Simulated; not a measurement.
## Optical spectrum of TlBr, level by level

Settings are changed, step by step, from a base run on TlBr.

Calculated with an electronic-structure code; DFT, PBE, plane-wave PAW, default files, scalar-relativistic, independent-particle optical response without local fields.

This is a report of a sequence of runs, with most program output left out.

### Step 1. The structure

Symmetry: Pm-3m, No. 221, cubic system. Conventional cell: a = 3.980 Å, b = 3.980 Å, c = 3.980 Å, α = 90.00°, β = 90.00°, γ = 90.00°. Nearest to Tl lie 8 Br at 3.45 Å. Nearest to Br lie 8 Tl at 3.45 Å. Farther neighbours and most contacts between anions are not listed.

Coordinates:

```cif
data_structure
_symmetry_space_group_name_H-M 'P 1'
_symmetry_Int_Tables_number 1
_cell_length_a 3.9800
_cell_length_b 3.9800
_cell_length_c 3.9800
_cell_angle_alpha 90.000
_cell_angle_beta 90.000
_cell_angle_gamma 90.000
_cell_volume 63.04
loop_
_atom_site_label
_atom_site_type_symbol
_atom_site_fract_x
_atom_site_fract_y
_atom_site_fract_z
_atom_site_occupancy
Tl1 Tl 0.00000 0.00000 0.00000 1
Br2 Br 0.50000 0.50000 0.50000 1
```

### Step 2. Spectrum

With the density converged, the vertical transitions are summed over the zone.

Contents of input.yaml:

```yaml
crystal:
  lattice:
    - [3.98, 0.0, 0.0]
    - [0.0, 3.98, 0.0]
    - [0.0, 0.0, 3.98]
  atoms:
    - { symbol: Tl, position: [0.0, 0.0, 0.0] }
    - { symbol: Br, position: [0.5, 0.5, 0.5] }
kpoints:
  mp_grid: { grid: [6, 6, 6] }
scf:
  occupations: { method: fixed }
hamiltonian:
  xc: pbe
  pseudopotentials: { kind: paw }
output:
  optics:
    e_range: [0, 22]
    de: 0.05
    sigma: 0.1
    nscf_kmesh: { grid: [10, 10, 10] }
    bands: { spectra_wanted_up_to: 22 }
```

Run with:

```console
> dft run input.yaml --threads 4 --pin off --max-ram 8192MiB --backend cpu --events-out ev --progress --plain --runs-dir out
```

Wall time 6.7 s (4 threads of Intel Xeon Platinum 8488C (Sapphire Rapids), shared host); peak memory 0.77 GiB; 24 s of CPU time.

This step gave:

- electronic dielectric constant ε∞, mean over x, y and z (by symmetry where fewer were run): 6.593
- absorption onset, first axis (α over 10⁴ cm⁻¹, or the direct gap if that lies higher): 1.905 eV
- main peak of Im epsilon, first axis: 4.780 eV
- centre of weight of the strongest loss peak in the window: 17.86 eV
- photocurrent from vertical transitions in a film 500 nm thick on a perfect mirror (two passes), AM1.5G, no front reflection, all carriers collected: 16.45 mA/cm²
- least direct gap on the mesh: 1.855 eV
- bands summed: 45
- spectra valid up to: 32.84 eV
- program's estimate of the k-sum error in Im epsilon: 0.04 %
- electrons in the f-sum: 19.51

Table of Im ε, any direction by photon energy; read off at these points:

```csv
photon energy (eV),"Im ε, any direction"
1.50,0
2.00,0.524
2.50,1.03
3.00,2.86
3.50,4.25
4.00,7.49
4.50,11.6
4.80,14.7
5.00,13.9
5.50,7.52
6.00,5.25
6.50,4.79
7.00,3.73
7.50,2.90
8.00,1.52
8.50,3.33
9.00,2.83
9.50,3.48
10.00,2.02
10.50,1.43
11.00,1.19
11.50,1.44
12.00,1.46
12.50,1.22
13.00,1.55
13.50,2.19
14.00,1.33
14.50,1.19
15.00,1.25
15.50,1.17
16.00,1.16
16.50,1.10
17.00,0.530
17.50,0.423
18.00,0.461
18.50,0.589
19.00,0.514
19.50,0.289
20.00,0.324
20.50,0.292
21.00,0.356
21.50,0.297
22.00,0.304
```

The most distinct maxima of the Im ε, any direction lie at 4.80 and 9.50 eV, the highest at 4.8 eV. 

### Step 3. Sum at the mesh points, 9×9×9

Without k·p interpolation the sum runs over the mesh points alone, as most programs do it; it is cheaper and noisier.

Edit input.yaml of step 2 so:

```diff
@@ -20,3 +20,4 @@
     sigma: 0.1
-    nscf_kmesh: { grid: [10, 10, 10] }
+    nscf_kmesh: { grid: [9, 9, 9] }
+    kdotp_interpolation: "off"
     bands: { spectra_wanted_up_to: 22 }
```

Run time: 2.3 s. Hardware: 4 threads; peak memory 0.43 GiB; 7.2 s of CPU time.

Numbers from this step:

```
electronic dielectric constant ε∞, mean over x, y and z (by symmetry where fewer were run) : 6.588
centre of weight of the strongest loss peak in the window                                  : 17.52 eV
least direct gap on the mesh                                                               : 2.131 eV
bands summed                                                                               : 42
spectra valid up to                                                                        : 32.21 eV
electrons in the f-sum                                                                     : 18.79
```

The sum runs over mesh points 0.18 Å⁻¹ apart with no interpolation, so peaks are partly noise of the mesh and static values carry its error.

The Im ε has structure finer than the step of the table below, so its rows give means over 0.5 eV, whole bins alone (the curve runs from 0 to 22 eV). Peaks (eV: height): base run 4.80: 14.7, 9.50: 3.48; sum at the mesh points, 9×9×9 4.20: 11.1, 4.80: 19.7, 5.45: 11.8, 6.15: 8.19, 6.60: 6.60, 8.40: 4.97, 9.45: 4.95.

The runs together. The Im ε by photon energy; means over each step:

```csv
photon energy (eV),base run,"sum at the mesh points, 9×9×9"
1.5,0.00119,0
2.0,0.461,0.439
2.5,1.14,1.53
3.0,2.83,2.75
3.5,4.29,3.93
4.0,7.32,7.92
4.5,11.7,10.3
5.0,13.1,14.0
5.5,7.81,8.03
6.0,5.56,5.77
6.5,4.66,4.32
7.0,3.91,4.03
7.5,2.92,2.71
8.0,1.67,1.32
8.5,2.98,3.57
9.0,2.84,2.49
9.5,3.20,3.26
10.0,2.07,2.43
10.5,1.45,0.861
11.0,1.21,1.54
11.5,1.41,1.40
12.0,1.39,1.26
12.5,1.22,1.35
13.0,1.54,1.34
13.5,2.00,2.19
14.0,1.39,1.24
14.5,1.20,1.36
15.0,1.23,1.05
15.5,1.16,1.29
16.0,1.22,1.21
16.5,1.10,1.06
17.0,0.540,0.579
17.5,0.430,0.424
18.0,0.464,0.460
18.5,0.574,0.570
19.0,0.512,0.469
19.5,0.308,0.412
20.0,0.316,0.244
20.5,0.301,0.303
21.0,0.352,0.370
21.5,0.303,0.313
```

ε∞ stays at 6.59, the least direct gap goes from 1.86 to 2.13 eV and the centre of weight of the strongest loss peak goes from 17.9 to 17.5 eV, in 34 % of the base run's time.

### Step 4. Norm-conserving files

The geometry of step 2 again, with the potentials and the cutoff changed.

Another family of potentials for the same physics.

This step: DFT, PBE, plane waves, norm-conserving files, scalar-relativistic, independent-particle optical response without local fields.

input.yaml, the sections that differ from step 3:

```yaml
hamiltonian:
  xc: pbe
  pseudopotentials: { kind: nc }
output:
  optics:
    e_range: [0, 22]
    de: 0.05
    sigma: 0.1
    nscf_kmesh: { grid: [10, 10, 10] }
    bands: { spectra_wanted_up_to: 22 }
# crystal, kpoints, scf: as in step 3
```

The cutoff isn't typed and follows the default for these files.

It took 10 s on 4 threads; peak memory 0.91 GiB.

Numbers from this step:

| Property | Result |
| --- | --- |
| electronic dielectric constant ε∞, mean over x, y and z (by symmetry where fewer were run) | 6.602 |
| absorption onset, first axis (α over 10⁴ cm⁻¹, or the direct gap if that lies higher) | 1.910 eV |
| main peak of Im epsilon, first axis | 4.789 eV |
| centre of weight of the strongest loss peak in the window | 17.88 eV |
| photocurrent from vertical transitions in a film 500 nm thick on a perfect mirror (two passes), AM1.5G, no front reflection, all carriers collected | 16.32 mA/cm² |
| least direct gap on the mesh | 1.860 eV |
| bands summed | 45 |
| spectra valid up to | 32.91 eV |
| program's estimate of the k-sum error in Im epsilon | 0.06 % |
| electrons in the f-sum | 19.77 |

The runs together. Im ε against photon energy; read off at these points:

```csv
photon energy (eV),base run,norm-conserving files
1.50,0,0
2.00,0.524,0.510
2.50,1.03,1.02
3.00,2.86,2.85
3.50,4.25,4.22
4.00,7.49,7.43
4.50,11.6,11.5
4.80,14.7,14.7
5.00,13.9,13.9
5.50,7.52,7.53
6.00,5.25,5.30
6.50,4.79,4.76
7.00,3.73,3.75
7.50,2.90,2.94
8.00,1.52,1.52
8.50,3.33,3.37
9.00,2.83,2.85
9.50,3.48,3.50
10.00,2.02,2.04
10.50,1.43,1.44
11.00,1.19,1.20
11.50,1.44,1.47
12.00,1.46,1.48
12.50,1.22,1.23
13.00,1.55,1.57
13.50,2.19,2.21
14.00,1.33,1.36
14.50,1.19,1.21
15.00,1.25,1.27
15.50,1.17,1.19
16.00,1.16,1.18
16.50,1.10,1.14
17.00,0.530,0.545
17.50,0.423,0.433
18.00,0.461,0.472
18.50,0.589,0.601
19.00,0.514,0.528
19.50,0.289,0.295
20.00,0.324,0.328
20.50,0.292,0.299
21.00,0.356,0.365
21.50,0.297,0.306
22.00,0.304,0.312
```

ε∞ hardly moves (6.593 to 6.602), the least direct gap stays at 1.86 eV, the onset goes from 1.90 to 1.91 eV and the main peak hardly moves (4.780 to 4.789 eV), at 1.5 times the base run's time.

### Step 5. All-electron LAPW

An all-electron basis checks the pseudopotential approximation; it sums at mesh points, without interpolation.

This step: DFT, PBE, all-electron LAPW, scalar-relativistic, independent-particle optical response without local fields.

Edit input.yaml of step 4 so:

```diff
@@ -14,3 +14,3 @@
   xc: pbe
-  pseudopotentials: { kind: nc }
+  pseudopotentials: { kind: all_electron, lapw: {} }
 output:
```

The job ended after 13 s (4 threads; peak memory 0.54 GiB).

This step gave:

* electronic dielectric constant ε∞, mean over x, y and z (by symmetry where fewer were run): 6.584
* centre of weight of the strongest loss peak in the window: 17.46 eV
* least direct gap on the mesh: 1.856 eV
* bands summed: 82
* spectra valid up to: 45.09 eV
* electrons in the f-sum: 24.49

The sum runs over mesh points 0.16 Å⁻¹ apart with no interpolation, so peaks are partly noise of the mesh and static values carry its error.

The Im ε has structure finer than the step of the table below, so its rows give means over 1 eV, whole bins alone (the curve runs from 0 to 22 eV). Peaks (eV: height): base run 4.8: 14.7, 9.5: 3.48; all-electron LAPW 3.0: 4.07, 3.9: 13.5, 5.0: 18.4, 6.0: 7.66, 7.3: 4.44, 9.4: 4.91, 9.8: 4.19.

The runs together. The Im ε by photon energy; means over each step:

```csv
photon energy (eV),base run,all-electron LAPW
1,0,0
2,0.460,0.413
3,2.72,2.58
4,7.42,7.47
5,11.9,12.2
6,5.69,5.55
7,4.05,4.01
8,2.17,2.25
9,2.99,3.04
10,2.20,2.02
11,1.29,1.34
12,1.35,1.35
13,1.57,1.57
14,1.50,1.53
15,1.21,1.19
16,1.24,1.27
17,0.588,0.603
18,0.476,0.465
19,0.484,0.477
20,0.302,0.291
21,0.333,0.325
```

ε∞ hardly moves (6.593 to 6.584), the least direct gap stays at 1.86 eV and the centre of weight of the strongest loss peak goes from 17.9 to 17.5 eV, at 1.9 times the base run's time. This run lacks the estimate for the higher bands; the summed bands alone gave 6.55 in the other. Part of this change is the error of a sum at mesh points without interpolation, not the method.

### Step 6. Cost and result

Times are for 4 threads of Intel Xeon Platinum 8488C (Sapphire Rapids), shared host. Results by setting:

```csv
no.,run,least direct gap on the mesh (eV),centre of weight of the strongest loss peak in the window (eV),"electronic dielectric constant ε∞, mean over x, y and z (by symmetry where fewer were run)",time,memory (GiB)
1,spectrum,1.855,17.86,6.593,6.7 s,0.77
2,"sum at the mesh points, 9×9×9 (k not converged)",2.131,17.52,6.588,2.3 s,0.43
3,norm-conserving files,1.860,17.88,6.602,10 s,0.91
4,all-electron LAPW (k not converged),1.856,17.46,6.584,13 s,0.54
```

### Step 7. What came out

```
electronic dielectric constant ε∞, mean over x, y and z (by symmetry where fewer were run) (independent particles)                                  : 6.59
absorption onset, first axis (α over 10⁴ cm⁻¹, or the direct gap if that lies higher)                                                               : 1.90 eV
main peak of Im epsilon, first axis                                                                                                                 : 4.78 eV
centre of weight of the strongest loss peak in the window, first axis                                                                               : 17.9 eV
photocurrent from vertical transitions in a film 500 nm thick on a perfect mirror (two passes), AM1.5G, no front reflection, all carriers collected : 16.4 mA/cm²
```

**Reading.** ε∞ changes by under 1 % in “all-electron LAPW, against the summed bands alone”, “norm-conserving files” and “sum at the mesh points, 9×9×9”. The absorption coefficient passes 10⁴ cm⁻¹ at 1.90 eV, inside the visible range. Across the runs of step 6 the least direct gap on the mesh runs from 1.86 eV (spectrum) to 2.13 eV (sum at the mesh points, 9×9×9 (k not converged)), while the wall time spans a factor of 5.6. Excitons and phonon-assisted transitions are missing, and so are local fields; PBE gaps are as a rule too small, which pulls the onset down and ε∞ up, while the missing spin-orbit coupling works the other way with such heavy atoms. In the base run ε includes the program's bounded estimate of what the bands above those summed add. Spin-orbit coupling is left out although heavy atoms are present.

[Logs are printed without paths, hosts, clocks, repeated set-up lines and the standing remarks that a program may print on its own settings, such as how far it seeks lower states.]

[Hosts, paths, dates, database ids (printed as entryN), source tags and the programs' standing remarks are cut or masked in the printed files.]
